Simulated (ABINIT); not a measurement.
MgH2 (P4_2/mnm), treated twice.

```
Mg H
1.0
     4.51680    0.00000    0.00000
     0.00000    4.51680    0.00000
     0.00000    0.00000    3.02050
Mg H
2 4
Direct
  0.00000 0.00000 0.00000
  0.50000 0.50000 0.50000
  0.30600 0.30600 0.00000
  0.19400 0.80600 0.50000
  0.69400 0.69400 0.00000
  0.80600 0.19400 0.50000
```

The cell and positions come from the Crystallography Open Database and are kept as given unless a step says otherwise.

The first (ABINIT, G0W0 on PBE, norm-conserving files, 4×4×4 mesh, 143 bands, screening to 152.4 eV, Godby-Needs plasmon pole) moved the gap on the mesh from 3.90 eV to 5.91 eV.

Question: What gap does the second give (ABINIT, one-shot SEX on PBE, norm-conserving files, 4×4×4 mesh, 143 bands, screening to 152.4 eV, static)?

5.08 eV, that is −0.84 eV from the first. Screened exchange alone lacks the Coulomb hole, so its gap is no guide.

The 4×4×4 mesh is coarse for this cell, which bears on the long-range parts of exchange and screening.

Measured cost of this study's runs, whether or not they are used above (ABINIT, PBE, MgH2, 6 atoms, k-mesh 4×4×4, cutoff 38 Ha), all on 8 MPI ranks of Arm Neoverse V2, shared host:

| run | bands | screening cutoff | frequencies | wall time |
| --- | --- | --- | --- | --- |
| states at fixed density | 151 | – | – | 2.7 min |
| screening | 143 | 5.6 Ha | plasmon pole | 69 s |
| G0W0 self-energy | 143 | 5.6 Ha | plasmon pole | 25 s |
| one-shot SEX self-energy | 143 | 5.6 Ha | – | 2.8 s |

Each time is that of one step. Some steps read the files of earlier runs, which need not all be listed here.

[Paths, hosts, dates, memory and timing lines, banners, echoed tables and standing remarks are left out of the program output.]

[Logs are printed without paths, hosts, clocks, repeated set-up lines and the standing remarks that a program may print on its own settings, such as how far it seeks lower states.]

[Runs of the session that timed out or met a known fault of the program may be left out.]

[Hosts, paths, dates, database ids (printed as entryN), source tags and the programs' standing remarks are cut or masked in the printed files.]

[G0W0 gaps are taken among the corrected bands and points alone; a level outside them can change the order at an edge.]

[Where the unnamed code stands beside ABINIT at settings called matched, ABINIT's density can come from a denser mesh and the files from another edition; pairs whose starting gaps differed by over 0.03 eV were left out, so agreement reads better than it is.]
